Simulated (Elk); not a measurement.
# CeAl3Au: moments or none

Aim: find out whether CeAl3Au carries moments when they start parallel, and what they gain.

Main program and level: Elk 11.2.3 (patched build); PBE; all-electron APW+lo, Dirac cores, scalar-relativistic bands.

Most raw output is cut from this account.

## 1. Starting point

The structure is tetragonal, space group I4mm (No. 107). Conventional cell: a = 4.318 Å, b = 4.318 Å, c = 10.908 Å, α = 90.00°, β = 90.00°, γ = 90.00°. Ce has 12 Al at 3.21 to 3.58 Å and 4 Au at 3.40 Å nearest. Nearest to Al lie 1 Au at 2.49 Å and 4 Al at 2.70 Å and 4 Ce at 3.21 Å. Nearest to Al lie 2 Au at 2.55 Å and 6 Al at 2.70 to 3.05 Å and 4 Ce at 3.38 to 3.58 Å. Nearest to Au lie 5 Al at 2.49 to 2.55 Å and 4 Ce at 3.40 Å. Farther neighbours are not listed.

Structure file:

```cif
data_structure
_symmetry_space_group_name_H-M 'P 1'
_symmetry_Int_Tables_number 1
_cell_length_a 6.2506
_cell_length_b 6.2506
_cell_length_c 6.2506
_cell_angle_alpha 139.589
_cell_angle_beta 139.589
_cell_angle_gamma 58.477
_cell_volume 101.68
loop_
_atom_site_label
_atom_site_type_symbol
_atom_site_fract_x
_atom_site_fract_y
_atom_site_fract_z
_atom_site_occupancy
Ce1 Ce 0.99126 0.99126 0.00000 1
Al2 Al 0.40144 0.40144 0.00000 1
Al3 Al 0.25299 0.75299 0.50000 1
Al4 Al 0.75299 0.25299 0.50000 1
Au5 Au 0.62933 0.62933 0.00000 1
```

The cell comes from a database of computed structures and need not be the stable phase.

## 2. Order 1, typed as ferro +

Parallel moments need no larger cell; this start tests for a ferromagnetic state only.

The last three numbers of an atom's line are a seed field in its sphere. It points against the wanted moment and shrinks by the factor reducebf each loop.

elk.in

```
tasks
  0
  33
  73

xctype
  20

reducebf
  0.6

epsengy
  1e-05

maxscl
  100

rgkmax
  7.0

nempty
  8

swidth
  0.003

lmaxi
  3

spinpol
  .true.

sppath
  './'

avec
  -4.07965971610 4.07965971610 10.30695193902
  4.07965971610 -4.07965971610 10.30695193902
  4.07965971610 4.07965971610 -10.30695193902

atoms
  3
  'Ce.in'
  1
  0.9912595400 0.9912595400 0.0000000000   0.000000 0.000000 -0.150000
  'Al.in'
  3
  0.4014362000 0.4014362000 0.0000000000   0.000000 0.000000 0.000000
  0.2529871600 0.7529871600 0.5000000000   0.000000 0.000000 0.000000
  0.7529871600 0.2529871600 0.5000000000   0.000000 0.000000 0.000000
  'Au.in'
  1
  0.6293299400 0.6293299400 0.0000000000   0.000000 0.000000 0.000000

ngridk
  8 8 8

plot3d
  0 0 0
  1 0 0
  0 1 0
  0 0 1
  32 32 32
```

Run with:

```bash
$ OMP_NUM_THREADS=4 elk
```

Elapsed: 38 min, on 4 threads of Intel Xeon at 2.70GHz, shared host; peak memory 0.73 GiB.

Spin moment in the muffin-tin sphere by atom:

| atom | spin moment in the muffin-tin sphere (μB) |
| --- | --- |
| Ce1 | 0.730 |
| Al2 | -0.002 |
| Al3 | -0.003 |
| Al4 | -0.003 |
| Au5 | -0.004 |

Read from the output:

```
density of states at the Fermi level : 7.215 states/eV/cell
moment between the spheres           : 0.05102 μB
magnetization                        : 0.7703 μB
final state                          : ferromagnetic
```

After 29 cycles the largest moment stands at 0.730 μB.

## 3. Start 2: no spin polarisation

This run holds no moments, which gives a state to set the others against.

elk.in: that of step 2 with these lines changed.

```diff
@@ -2,4 +2,2 @@
   0
-  33
-  73
 
@@ -7,5 +5,2 @@
   20
-
-reducebf
-  0.6
 
@@ -29,5 +24,2 @@
 
-spinpol
-  .true.
-
 sppath
@@ -44,3 +36,3 @@
   1
-  0.9912595400 0.9912595400 0.0000000000   0.000000 0.000000 -0.150000
+  0.9912595400 0.9912595400 0.0000000000   0.000000 0.000000 0.000000
   'Al.in'
@@ -56,8 +48 @@
   8 8 8
-
-plot3d
-  0 0 0
-  1 0 0
-  0 1 0
-  0 0 1
-  32 32 32
```

Run with:

```bash
$ OMP_NUM_THREADS=4 elk
```

The job ended after 4.8 min (4 threads; peak memory 0.37 GiB; 18 min of CPU time).

Numbers from this step:

| Item | Value |
| --- | --- |
| density of states at the Fermi level | 7.056 states/eV/cell |
| final state | non-magnetic (no spin polarisation) |

It lies 24.6 meV a seeded atom over the first start.

## 4. Another try

An input with a fault is tried, to see how the program answers.

elk.in: that of step 2 with these lines changed.

```diff
@@ -2,4 +2,2 @@
   0
-  33
-  73
 
@@ -15,3 +13,3 @@
 maxscl
-  100
+  50
 
@@ -41,3 +39,3 @@
 atoms
-  3
+  4
   'Ce.in'
@@ -56,8 +54 @@
   8 8 8
-
-plot3d
-  0 0 0
-  1 0 0
-  0 1 0
-  0 0 1
-  32 32 32
```

Run with:

```bash
$ OMP_NUM_THREADS=4 elk
```

Elapsed: 0.13 s, on 4 threads; peak memory 0.06 GiB.

The program refused the input before any cycle.

The fault put into the input: a wrong number of species.

The count under atoms must match the blocks that follow.

## 5. The states side by side

These are free energies at a smearing of 0.0816 eV, so its entropy term is in the differences. They are divided by the number of seeded atoms, so that cells of unlike size compare.

Orders:

| start | final state | typed order kept | energy over the lowest (meV a seeded atom) | largest sphere moment (μB) | net moment (μB a primitive cell) | DOS at the Fermi level (states/eV a primitive cell) | mesh matched | CPU time (s) |
| --- | --- | --- | --- | --- | --- | --- | --- | --- |
| ferro + | ferromagnetic | yes | 0 | 0.7299 | 0.7703 | 7.215 | yes | 9037 |
| no spin polarisation | non-magnetic | - | 24.6 | 0 | 0 | 7.056 | yes | 1086 |

## 6. Results

* lower run: with moments
* largest site moment: 0.730 μB
* energy gained by spin polarisation: 24.6 meV a seeded atom

In words: The crystal holds moments, up to 0.730 μB, and gains 24.6 meV a seeded atom by them. Spin polarisation gains little. No antiferromagnetic order was tried, so the session says nothing on how the moments order. Open f shells have many stationary orbital fillings, so the state need not be the lowest, and spin-only moments miss the orbital part. Without a U the functional spreads the 4f electrons too much, so the state and its energies are unreliable.

[Logs and program files are shortened in this print: banners, set-up blocks, solver, clock and traceback lines can be left out without a mark of their own.]

[Logs are printed without paths, hosts, clocks, repeated set-up lines and the standing remarks that a program may print on its own settings, such as how far it seeks lower states.]

[Hosts, paths, dates, database ids (printed as entryN), source tags and the programs' standing remarks are cut or masked in the printed files.]

[Where a cell is said to come from a database of computed structures, the database is the Materials Project.]
